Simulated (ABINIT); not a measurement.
## LiF (Griceite): G0W0 in ABINIT against the bands in the screening

Wanted: the cheapest bands in the screening that holds the gap of LiF (Griceite).

Method: LDA and many-body steps on it, plane waves, in ABINIT 10.8.3.

### 1. The structure

The structure is cubic, space group Fm-3m (No. 225). Conventional cell: a = 4.028 Å, b = 4.028 Å, c = 4.028 Å, α = 90.00°, β = 90.00°, γ = 90.00°. Nearest to Li lie 6 F at 2.01 Å. Nearest to F lie 6 Li at 2.01 Å. Farther neighbours and most contacts between anions are not listed.

The cell and positions come from the Crystallography Open Database and are kept as given unless a step says otherwise.

### 2. Screening, 6×6×6 mesh, 13 bands, screening to 130.6 eV

This step: ABINIT 10.8.3; RPA screening on LDA, plane waves, norm-conserving pseudopotentials.

The RPA dielectric matrix is built and inverted for each q.

File run.abi:

```
acell 3*1.0 Angstrom
rprim 
  0.000000000000 2.014000000000 2.014000000000
  2.014000000000 0.000000000000 2.014000000000
  2.014000000000 2.014000000000 -0.000000000000
ntypat 2
znucl 3 9
natom 2
typat 1 2
xred 
  0.000000000000 0.000000000000 0.000000000000
  0.500000000000 0.500000000000 0.500000000000
pp_dirpath "pseudos"
pseudos "Li.upf, F.upf"
ecut 36
ngkpt 6 6 6
nshiftk 1
shiftk 0 0 0
kptopt 1
chksymbreak 0
istwfk *1
occopt 1
irdwfk 1
optdriver 3
nband 13
ecuteps 4.8
inclvkb 2
awtr 1
symchi 1
indata_prefix "in"
outdata_prefix "out"
tmpdata_prefix "tmp"
```

The run is started by

```bash
> OMP_NUM_THREADS=1 mpirun -n 4 abinit run.abi > log
```

Log:

```text
.Version 10.8.3 of ABINIT. v10.8.2 released Aug 2026.

 Symmetries : space group Fm -3 m (#225); Bravais cF (face-center cubic)
[... echo of the input left out ...]
== DATASET  1 ==================================================================
-   mpi_nproc: 4, omp_nthreads: 1 (-1 if OMP is not activated)

--- !DatasetInfo
iteration_state: {dtset: 1, }
dimensions: {natom: 2, nkpt: 16, mband: 13, nsppol: 1, nspinor: 1, nspden: 1, mpw: 1158, }
cutoff_energies: {ecut:  36.0, pawecutdg:  -1.0, }
electrons: {nelect:   1.00000000E+01, charge:   0.00000000E+00, occopt:   1.00000000E+00, tsmear:   1.00000000E-02, }

 SCREENING: Calculation of the susceptibility and dielectric matrices

 Based on a program developped by R.W. Godby, V. Olevano, G. Onida, and L. Reining.
 Incorporated in ABINIT by V. Olevano, G.-M. Rignanese, and M. Torrent.
.Using double precision arithmetic ; gwpc =  8

[... cell and pseudopotentials left out ...]
--------------------------------------------------------------------------------

 ==== K-mesh for the wavefunctions ====
 Number of points in the irreducible wedge :    16
[... list of points left out ...]
 Together with 48 symmetry operations and time-reversal symmetry
 yields   216 points in the full Brillouin Zone.

 ==== Q-mesh for the screening function ====
 Number of points in the irreducible wedge :    16
[... list of points left out ...]
 Together with 48 symmetry operations and time-reversal symmetry
 yields   216 points in the full Brillouin Zone.

 setmesh: FFT mesh size selected  =    20x   20x   20
          total number of points  =         8000

 vcoul_init : cutoff-mode = AUXILIARY_FUNCTION
 q-points for optical limit:   1
     1)      0.000010    0.000020    0.000030

- screening: taking advantage of time-reversal symmetry
- Maximum band index for partially occupied states nbvw = 5
- Remaining bands to be divided among processors   nbcw = 8
- Number of bands treated by each node ~2

 Number of electrons calculated from density =   10.0000; Expected =   10.0000
 average of density, n =  0.090697
 r_s =    1.3807
 omega_plasma =   29.0505 [eV]

 calculating chi0 at frequencies [eV] :
  1    0.000000E+00    0.000000E+00
  2    0.000000E+00    2.905047E+01

--------------------------------------------------------------------------------
  q-point number  1        q = ( 0.000000, 0.000000, 0.000000) [r.l.u.]
--------------------------------------------------------------------------------
[... chi0 elements left out ...]
 For q-point:  0.000010 0.000020 0.000030
  dielectric constant =   1.9818
  dielectric constant without local fields =   2.0438

  Average fulfillment of the sum rule on Im[epsilon] for q-point    1 :     14.34  [%]
[... wings left out ...]
  q-point number  2        q = ( 0.166667, 0.000000, 0.000000) [r.l.u.]
--------------------------------------------------------------------------------
[... chi0 elements left out ...]
  Average fulfillment of the sum rule on Im[epsilon] for q-point    2 :     42.36  [%]

 [... 14 further q-points ...]
```

The job ended after 3.2 s (4 MPI ranks of Arm Neoverse V1, shared host; peak memory 0.34 GiB).

This step gave:

- ε∞ with local fields, on this mesh, along the program's q direction: 1.982
- the same without local fields: 2.044
- plasma frequency: 29.05 eV
- plane waves in the screening matrix: 59

Local fields lower ε∞ by 3 %.

### 3. 13 bands

The self-energy is evaluated for the states that the input lists, and the levels follow from it, in one-shot runs by the linearised quasiparticle equation.

This step: G0W0 on LDA, plane waves, norm-conserving pseudopotentials.

Changes to run.abi since step 2:

```diff
@@ -23,8 +23,15 @@
 irdwfk 1
-optdriver 3
-nband 13
+optdriver 4
+nband 17
+gwcalctyp 0
+ecutsigx 36
+symsigma 1
+nkptgw 1
+kptgw 
+  0.0000000000 0.0000000000 0.0000000000
+bdgw 
+  3 9
 ecuteps 4.8
-inclvkb 2
-awtr 1
-symchi 1
+irdscr 1
+ppmodel 1
 indata_prefix "in"
```

Log:

```text
.Version 10.8.3 of ABINIT. v10.8.2 released Aug 2026.

 Symmetries : space group Fm -3 m (#225); Bravais cF (face-center cubic)
[... echo of the input left out ...]
== DATASET  1 ==================================================================
-   mpi_nproc: 4, omp_nthreads: 1 (-1 if OMP is not activated)

--- !DatasetInfo
iteration_state: {dtset: 1, }
dimensions: {natom: 2, nkpt: 16, mband: 17, nsppol: 1, nspinor: 1, nspden: 1, mpw: 1158, }
cutoff_energies: {ecut:  36.0, pawecutdg:  -1.0, }
electrons: {nelect:   1.00000000E+01, charge:   0.00000000E+00, occopt:   1.00000000E+00, tsmear:   1.00000000E-02, }

 SIGMA: Calculation of the GW corrections

 Based on a program developped by R.W. Godby, V. Olevano, G. Onida, and L. Reining.
 Incorporated in ABINIT by V. Olevano, G.-M. Rignanese, and M. Torrent.
.Using double precision arithmetic ; gwpc =  8

[... cell and pseudopotentials left out ...]
--------------------------------------------------------------------------------

 ==== K-mesh for the wavefunctions ====
 Number of points in the irreducible wedge :    16
[... list of points left out ...]
 Together with 48 symmetry operations and time-reversal symmetry
 yields   216 points in the full Brillouin Zone.

 ==== Q-mesh for screening function ====
 Number of points in the irreducible wedge :    16
[... list of points left out ...]
 Together with 48 symmetry operations and time-reversal symmetry
 yields   216 points in the full Brillouin Zone.

 vcoul_init : cutoff-mode = AUXILIARY_FUNCTION
 q-points for optical limit:   1
     1)      0.000010    0.000020    0.000030
 setmesh: FFT mesh size selected  =    30x   30x   30
          total number of points  =        27000

 Number of electrons calculated from density =   10.0000; Expected =   10.0000
 average of density, n =  0.090697
 r_s =    1.3807
 omega_plasma =   29.0505 [eV]

 === KS Band Gaps ===
  >>>> For spin  1
   Minimum direct gap =   8.8641 [eV], located at k-point      :   0.0000  0.0000  0.0000
   Fundamental gap    =   8.8641 [eV], Top of valence bands at :   0.0000  0.0000  0.0000
                                       Bottom of conduction at :   0.0000  0.0000  0.0000
 SIGMA fundamental parameters:
 PLASMON POLE MODEL  1
 number of plane-waves for SigmaX                 1139
 number of plane-waves for SigmaC and W             59
 number of plane-waves for wavefunctions          1139
 number of bands                                    17
 number of independent spin polarizations            1
 number of spinorial components                      1
 number of k-points in IBZ                          16
 number of q-points in IBZ                          16
 number of symmetry operations                      48
 number of k-points in BZ                          216
 number of q-points in BZ                          216
 number of frequencies for dSigma/dE                 9
 frequency step for dSigma/dE [eV]                0.25
 number of omega for Sigma on real axis              0
 max omega for Sigma on real axis  [eV]           0.00
 zcut for avoiding poles [eV]                     0.10

 EPSILON^-1 parameters (SCR file):
 dimension of the eps^-1 matrix on file             59
 dimension of the eps^-1 matrix used                59
 number of plane-waves for wavefunctions          1139
 number of bands                                    13
 number of q-points in IBZ                          16
 number of frequencies                               2
 number of real frequencies                          1
 number of imag frequencies                          1

 matrix elements of self-energy operator (all in [eV])

 Perturbative Calculation

--- !SelfEnergy_ee
iteration_state: {dtset: 1, }
kpoint     : [   0.000,    0.000,    0.000, ]
spin       : 1
KS_gap     :    8.864
QP_gap     :   13.833
Delta_QP_KS:    4.969
data: !SigmaeeData |
     Band     E0 <VxcDFT>   SigX SigC(E0)      Z dSigC/dE  Sig(E)    E-E0       E
        3  -1.366 -22.703 -30.606   4.964   0.821  -0.218 -25.116  -2.413  -3.778
        4  -1.366 -22.703 -30.606   4.964   0.821  -0.218 -25.116  -2.413  -3.778
        5  -1.366 -22.703 -30.606   4.964   0.821  -0.218 -25.116  -2.413  -3.778
        6   7.499 -12.219  -6.791  -2.556   0.890  -0.123  -9.663   2.556  10.055
        7  22.133 -10.804  -3.125  -3.360   0.869  -0.151  -7.053   3.751  25.885
        8  22.133 -10.804  -3.125  -3.360   0.869  -0.151  -7.053   3.751  25.885
        9  22.133 -10.804  -3.125  -3.360   0.869  -0.151  -7.053   3.751  25.885

== END DATASET(S) ==============================================================
================================================================================

 -outvars: echo values of variables after computation  --------
           etotal      0.0000000000E+00
            nband          17
             nkpt          16
          spgroup         225
 [... the other variables as echoed above ...]

 Calculation completed.
```

Wall time 2.1 s (4 MPI ranks); peak memory 0.12 GiB; 8.1 s of CPU time.

This step gave:

* G0W0 gap on the points computed: 13.83 eV
* starting gap on the mesh: 8.864 eV
* k of the valence top: 0, 0, 0
* k of the conduction bottom: 0, 0, 0
* Z at the valence top: 0.821
* Z at the conduction bottom: 0.89
* least direct G0W0 gap on the computed points: 13.83 eV

The gap on the mesh goes from 8.86 eV to 13.83 eV, a correction of +4.97 eV.

### 4. Screening, 6×6×6 mesh, 17 bands, screening to 130.6 eV

This step: RPA screening on LDA, plane waves, norm-conserving pseudopotentials.

Changes to run.abi since step 3:

```diff
@@ -23,15 +23,8 @@
 irdwfk 1
-optdriver 4
+optdriver 3
 nband 17
-gwcalctyp 0
-ecutsigx 36
-symsigma 1
-nkptgw 1
-kptgw 
-  0.0000000000 0.0000000000 0.0000000000
-bdgw 
-  3 9
 ecuteps 4.8
-irdscr 1
-ppmodel 1
+inclvkb 2
+awtr 1
+symchi 1
 indata_prefix "in"
```

Log:

```text
.Version 10.8.3 of ABINIT. v10.8.2 released Aug 2026.

 Symmetries : space group Fm -3 m (#225); Bravais cF (face-center cubic)
[... echo of the input left out ...]
== DATASET  1 ==================================================================
-   mpi_nproc: 4, omp_nthreads: 1 (-1 if OMP is not activated)

--- !DatasetInfo
iteration_state: {dtset: 1, }
dimensions: {natom: 2, nkpt: 16, mband: 17, nsppol: 1, nspinor: 1, nspden: 1, mpw: 1158, }
cutoff_energies: {ecut:  36.0, pawecutdg:  -1.0, }
electrons: {nelect:   1.00000000E+01, charge:   0.00000000E+00, occopt:   1.00000000E+00, tsmear:   1.00000000E-02, }

 SCREENING: Calculation of the susceptibility and dielectric matrices

 Based on a program developped by R.W. Godby, V. Olevano, G. Onida, and L. Reining.
 Incorporated in ABINIT by V. Olevano, G.-M. Rignanese, and M. Torrent.
.Using double precision arithmetic ; gwpc =  8

[... cell and pseudopotentials left out ...]
--------------------------------------------------------------------------------

 ==== K-mesh for the wavefunctions ====
 Number of points in the irreducible wedge :    16
[... list of points left out ...]
 Together with 48 symmetry operations and time-reversal symmetry
 yields   216 points in the full Brillouin Zone.

 ==== Q-mesh for the screening function ====
 Number of points in the irreducible wedge :    16
[... list of points left out ...]
 Together with 48 symmetry operations and time-reversal symmetry
 yields   216 points in the full Brillouin Zone.

 setmesh: FFT mesh size selected  =    20x   20x   20
          total number of points  =         8000

 vcoul_init : cutoff-mode = AUXILIARY_FUNCTION
 q-points for optical limit:   1
     1)      0.000010    0.000020    0.000030

- screening: taking advantage of time-reversal symmetry
- Maximum band index for partially occupied states nbvw = 5
- Remaining bands to be divided among processors   nbcw = 12
- Number of bands treated by each node ~3

 Number of electrons calculated from density =   10.0000; Expected =   10.0000
 average of density, n =  0.090697
 r_s =    1.3807
 omega_plasma =   29.0505 [eV]

 calculating chi0 at frequencies [eV] :
  1    0.000000E+00    0.000000E+00
  2    0.000000E+00    2.905047E+01

--------------------------------------------------------------------------------
  q-point number  1        q = ( 0.000000, 0.000000, 0.000000) [r.l.u.]
--------------------------------------------------------------------------------
[... chi0 elements left out ...]
 For q-point:  0.000010 0.000020 0.000030
  dielectric constant =   2.0083
  dielectric constant without local fields =   2.0875

  Average fulfillment of the sum rule on Im[epsilon] for q-point    1 :     22.31  [%]
[... wings left out ...]
  q-point number  2        q = ( 0.166667, 0.000000, 0.000000) [r.l.u.]
--------------------------------------------------------------------------------
[... chi0 elements left out ...]
  Average fulfillment of the sum rule on Im[epsilon] for q-point    2 :     52.09  [%]

 [... 14 further q-points ...]
```

It took 3.9 s on 4 MPI ranks; peak memory 0.35 GiB.

This step gave:

| Property | Result |
| --- | --- |
| ε∞ with local fields, on this mesh, along the program's q direction | 2.008 |
| the same without local fields | 2.087 |
| plasma frequency | 29.05 eV |
| plane waves in the screening matrix | 59 |

(Continued in part 2 of 2.)

[Paths, hosts, dates, memory and timing lines, banners, echoed tables and standing remarks are left out of the program output.]

[Logs are printed without paths, hosts, clocks, repeated set-up lines and the standing remarks that a program may print on its own settings, such as how far it seeks lower states.]

[Runs of the session that timed out or met a known fault of the program may be left out.]

[Hosts, paths, dates, database ids (printed as entryN), source tags and the programs' standing remarks are cut or masked in the printed files.]

[G0W0 gaps are taken among the corrected bands and points alone; a level outside them can change the order at an edge.]

[Where the unnamed code stands beside ABINIT at settings called matched, ABINIT's density can come from a denser mesh and the files from another edition; pairs whose starting gaps differed by over 0.03 eV were left out, so agreement reads better than it is.]
